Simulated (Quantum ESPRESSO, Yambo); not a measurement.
# FeS2 (Marcasite): changed settings of a GW run in Yambo, part 2 of 2

What do changed inputs do to GW on FeS2 (Marcasite)?

Yambo 5.3.0; PBE and many-body steps on it, plane waves. Known limits of the many-body steps: not at the basis limit; no spin polarisation; d states lean on the start; coarse k mesh.

So far. Step 2 (Base): The gap on the mesh goes from 0.83 eV to 0.40 eV, a correction of −0.43 eV. Step 3 (Damping of G): Against G0W0 in Yambo (4×2×4 mesh, 239 bands, screening to 142.9 eV, Godby-Needs plasmon pole), the gap moves by +0.005 eV.

The database entry behind the starting cell differs from later determinations by our own check (an axis about 0.6 % short against later determinations), so it need not match the best structure at ambient conditions.

### Step 4. Scissors in G

Level of this step: G0W0 on PBE, plane waves, norm-conserving pseudopotentials (Yambo).

File gw7.in:

```
HF_and_locXC
gw0
dyson
ppa
em1d
rim_cut
RandQpts= 1000000
RandGvec= 1 RL
EXXRLvcs= 82 Ry
VXCRLvcs= 328 Ry
Chimod= "HARTREE"
% BndsRnXp
 1 | 239 |
%
NGsBlkXp= 10.5 Ry
% LongDrXp
 1 | 1 | 1 |
%
% GbndRnge
 1 | 239 |
%
DysSolver= "n"
ExtendOut
PPAPntXp= 27.21138 eV
% QPkrange
 8 | 8 | 27 | 30 |
 6 | 6 | 27 | 30 |
 1 | 1 | 27 | 30 |
%
% GfnQP_E
 1.0 | 1.0 | 1.0 |
%
```

Launch:

```console
OMP_NUM_THREADS=1 mpirun -n 16 yambo -F gw7.in -J gw7,gw2_W -C gw7 > gw7.log
```

What it wrote:

```text
 Yambo, version 5.3.0

 [02] CORE Variables Setup
 =========================

  [... cell, symmetries and grids as in the set-up ...]

  [02.05] Energies & Occupations
  ==============================

  [X] === General ===
  [X] Electronic Temperature                        :  0.000000  0.000000 [eV K]
  [X] Bosonic    Temperature                        :  0.000000  0.000000 [eV K]
  [X] Finite Temperature mode                       : no
  [X] El. density                                   :  0.69436E+24 [cm-3]
  [X] Fermi Level                                   :  12.73887 [eV]

  [X] === Gaps and Widths ===
  [X] Conduction Band Min                           :  0.828551 [eV]
  [X] Valence Band Max                              :  0.000000 [eV]
  [X] Filled Bands                                  :  28
  [X] Empty Bands                                   :    29   545
  [X] Direct Gap                                    :  1.171309 [eV]
  [X] Direct Gap localized at k                     :   6
  [X] Indirect Gap                                  :  0.828551 [eV]
  [X] Indirect Gap between kpts                     :   8   6
  [X] Last valence band width                       :  0.925233 [eV]
  [X] 1st conduction band width                     :  0.947475 [eV]

 [03] Transferred momenta grid and indexing
 ==========================================

 IBZ Q-points                                      :  18
 BZ  Q-points                                      :   32

 K/Q-points units:
 rlu = crystal or reduced units; cc = cartesian coordinates; iku = interal k-units

 Q [ 1]         [rlu]:  0.000000  0.000000  0.000000
 Q [ 2]         [rlu]:  0.000000  0.000000  0.250000
 Q [ 3]         [rlu]:  0.000000  0.000000 -0.500000
[...]
[G+QP] 1st conduction band width                  :  0.947475 [eV]

  [coarse-grid] Minimum Bare Gap        [ev]:  0.828551
  [coarse-grid] Minimum Gap Correction  [ev]:  1.000000

  Eqp @ K [ 1]
  -86.64368 -86.64346 -52.83720 -52.83632 -52.71016 -52.71002 -52.65534 -52.65446
  -16.83905 -14.43117 -12.59817 -11.86659  -7.69672  -6.22152  -5.58658  -5.00570
  -4.231688 -4.099463 -3.772722 -3.623431 -3.446921 -1.445365 -1.437326 -1.149686
[...]
Eqp @ K [ 2]
[...]
Eqp @ K [ 3]
[...]
Eqp @ K [ 8]
[...]
Eqp @ K [ 9]
[...]
[... 49 further rows ...]
    9.97921   9.97921  13.33465  13.33465  15.44943  15.44943  15.93979  15.93979
   16.00314  16.00314  17.99467  17.99467  18.12129  18.12129  19.11474  19.11474

 [06] Dipoles
 ============

  [06.01] Setup: observables and procedures
  =========================================

 [07] Dynamic Dielectric Matrix (PPA)
 ====================================

   Sc/G bands                                       :    1  239
   Sc/G damping                                     :  0.100000 ev
   Sc bands terminator                              : no
   Sx RL components                                 :   6815

   QP @ state[ 1 ] K range                          :  1  1
   QP @ state[ 1 ] b range                          :  27  30
   QP @ state[ 2 ] K range                          :   6   6
   QP @ state[ 2 ] b range                          :  27  30
   QP @ state[ 3 ] K range                          :   8   8
   QP @ state[ 3 ] b range                          :  27  30
   GF energies kind                                 : Perdew, Burke & Ernzerhof(X)+Perdew, Burke & Ernzerhof(C)+ user defined corrections @E
   GF WF`s kind                                     : Perdew, Burke & Ernzerhof(X)+Perdew, Burke & Ernzerhof(C)
   Xs energies kind                                 : Perdew, Burke & Ernzerhof(X)+Perdew, Burke & Ernzerhof(C)
   Xs WF`s kind                                     : Perdew, Burke & Ernzerhof(X)+Perdew, Burke & Ernzerhof(C)

 [12] Game Over & Game summary
```

Numbers from this step:

| Quantity | Value |
| --- | --- |
| G0W0 gap on the points computed | 0.4978 eV |
| starting gap on the mesh | 0.8286 eV |
| k of the valence top | 0.25, 0, 0.25 |
| k of the conduction bottom | 0, 0, 0 |
| least direct G0W0 gap on the computed points | 0.8840 eV |
| Z at the valence top | 0.7261 |
| Z at the conduction bottom | 0.7940 |

The program's own table gives 0.704 eV, which is too large where the input levels are shifted: this version takes Σc at the unshifted level E₀, yet steps from the shifted one. The value above is the Newton step from E₀, E₀ + Z(Σc + Σx − Vxc), rebuilt from the printed columns.

### Step 5. A database that isn't there

gw8.in, as its differences from gw7.in of step 4:

```diff
@@ -29,4 +29,2 @@
 %
-% GfnQP_E
- 1.0 | 1.0 | 1.0 |
-%
+GfnQPdb= "E < ./none/ndb.QP"
```

Launch:

```console
OMP_NUM_THREADS=1 mpirun -n 16 yambo -F gw8.in -J gw8,gw2_W -C gw8 > gw8.log
```

What it wrote:

```text
 Yambo, version 5.3.0

 [02] CORE Variables Setup
 =========================

  [... cell, symmetries and grids as in the set-up ...]

  [02.05] Energies & Occupations
  ==============================

  [X] === General ===
  [X] Electronic Temperature                        :  0.000000  0.000000 [eV K]
  [X] Bosonic    Temperature                        :  0.000000  0.000000 [eV K]
  [X] Finite Temperature mode                       : no
  [X] El. density                                   :  0.69436E+24 [cm-3]
  [X] Fermi Level                                   :  12.73887 [eV]

  [X] === Gaps and Widths ===
  [X] Conduction Band Min                           :  0.828551 [eV]
  [X] Valence Band Max                              :  0.000000 [eV]
  [X] Filled Bands                                  :  28
  [X] Empty Bands                                   :    29   545
  [X] Direct Gap                                    :  1.171309 [eV]
  [X] Direct Gap localized at k                     :   6
  [X] Indirect Gap                                  :  0.828551 [eV]
  [X] Indirect Gap between kpts                     :   8   6
  [X] Last valence band width                       :  0.925233 [eV]
  [X] 1st conduction band width                     :  0.947475 [eV]

 [03] Transferred momenta grid and indexing
 ==========================================

 IBZ Q-points                                      :  18
 BZ  Q-points                                      :   32

 K/Q-points units:
 rlu = crystal or reduced units; cc = cartesian coordinates; iku = interal k-units

 Q [ 1]         [rlu]:  0.000000  0.000000  0.000000
 Q [ 2]         [rlu]:  0.000000  0.000000  0.250000
 Q [ 3]         [rlu]:  0.000000  0.000000 -0.500000
[...]
Q [ 8]         [rlu]:  0.250000  0.000000  0.250000
 Q [ 9]         [rlu]:  0.250000  0.000000 -0.500000
 Q [10]         [rlu]:  0.250000 -0.500000  0.000000
     [... 6 further rows ...]
 Q [17]         [rlu]: -0.500000 -0.500000  0.250000
 Q [18]         [rlu]: -0.500000 -0.500000 -0.500000

 [04] Coloumb potential Random Integration (RIM)
 ===============================================

 Summary of Coulomb integrals for non-metallic bands |Q|[au] RIM/Bare

 Q [1] 0.100000E-4 0.964146 * Q [7] 0.187214 0.870156
 Q [2] 0.246656 1.041117 * Q [4] 0.308434 1.164716
 Q [8] 0.309658 1.012278 * Q [10] 0.360805 1.082167
[...]
Q [6] 0.581797 1.024693 * Q [12] 0.611176 1.019169
 Q [15] 0.619316 1.004391 * Q [18] 0.691870 1.010305

 [WARNING] [Xp] User bands 1-239 break level degeneracy

 [05] External/Internal QP corrections
 =====================================

 [06] Dipoles
 ============

  [06.01] Setup: observables and procedures
  =========================================

 [07] Dynamic Dielectric Matrix (PPA)
 ====================================

   Sc/G bands                                       :    1  239
   Sc/G damping                                     :  0.100000 ev
   Sc bands terminator                              : no
   Sx RL components                                 :   6815

   QP @ state[ 1 ] K range                          :  1  1
   QP @ state[ 1 ] b range                          :  27  30
   QP @ state[ 2 ] K range                          :   6   6
   QP @ state[ 2 ] b range                          :  27  30
   QP @ state[ 3 ] K range                          :   8   8
   QP @ state[ 3 ] b range                          :  27  30
   GF energies kind                                 : Perdew, Burke & Ernzerhof(X)+Perdew, Burke & Ernzerhof(C)
   GF WF`s kind                                     : Perdew, Burke & Ernzerhof(X)+Perdew, Burke & Ernzerhof(C)
   Xs energies kind                                 : Perdew, Burke & Ernzerhof(X)+Perdew, Burke & Ernzerhof(C)
   Xs WF`s kind                                     : Perdew, Burke & Ernzerhof(X)+Perdew, Burke & Ernzerhof(C)

 [12] Game Over & Game summary
```

The run ended normally, though the input holds a fault or crude settings.

The fault put into this input: a database that isn't there. It printed a gap of 0.40 eV, the value of the sound run: the program fell back on what its files hold, so an unchanged gap is no proof of convergence.

### Step 6. Side by side

```tsv
run	mesh	bands	screening cutoff (eV)	DFT gap (eV)	gap on the mesh (eV)	direct (eV)
base	4×2×4	239	142.9	0.829	0.398	0.815
damping of G	4×2×4	239	142.9	0.829	0.404	0.819
scissors in G	4×2×4	239	142.9	0.829	0.498	0.884
```

### Step 7. Summary of results

```yaml
base: 0.398 eV
damping_of_g: 0.404 eV
scissors_in_g: 0.498 eV
known_limits: not at the basis limit; no spin polarisation; d states lean on the start; coarse k mesh
```

Damping of G: +0.005 eV against base (keys changed: GDamping). Scissors in G: +0.100 eV against base (keys changed: GfnQP_E). Bands and cutoff are finite, so the gap is not at the basis limit. The miss can reach some tenths of an eV and take either sign; the mesh is an error of its own. In the G0W0 runs levels were corrected at 3 k points alone, so a gap called «on the mesh» is the least over those, and an edge elsewhere would be missed. The 4×2×4 mesh is coarse for this cell, which bears on the long-range parts of exchange and screening. The runs have no spin polarisation. For a closed low-spin shell that is the natural state; where a d or f shell is open it is a constraint, and the gap is then not the crystal's own. With d states at the gap, one-shot GW leans hard on its start.

[Paths, hosts, dates, memory and timing lines, banners, echoed tables and standing remarks are left out of the program output.]

[Logs are printed without paths, hosts, clocks, repeated set-up lines and the standing remarks that a program may print on its own settings, such as how far it seeks lower states.]

[Runs of the session that timed out or met a known fault of the program may be left out.]

[Hosts, paths, dates, database ids (printed as entryN), source tags and the programs' standing remarks are cut or masked in the printed files.]

[This study's Quantum ESPRESSO runs used version 7.5.]
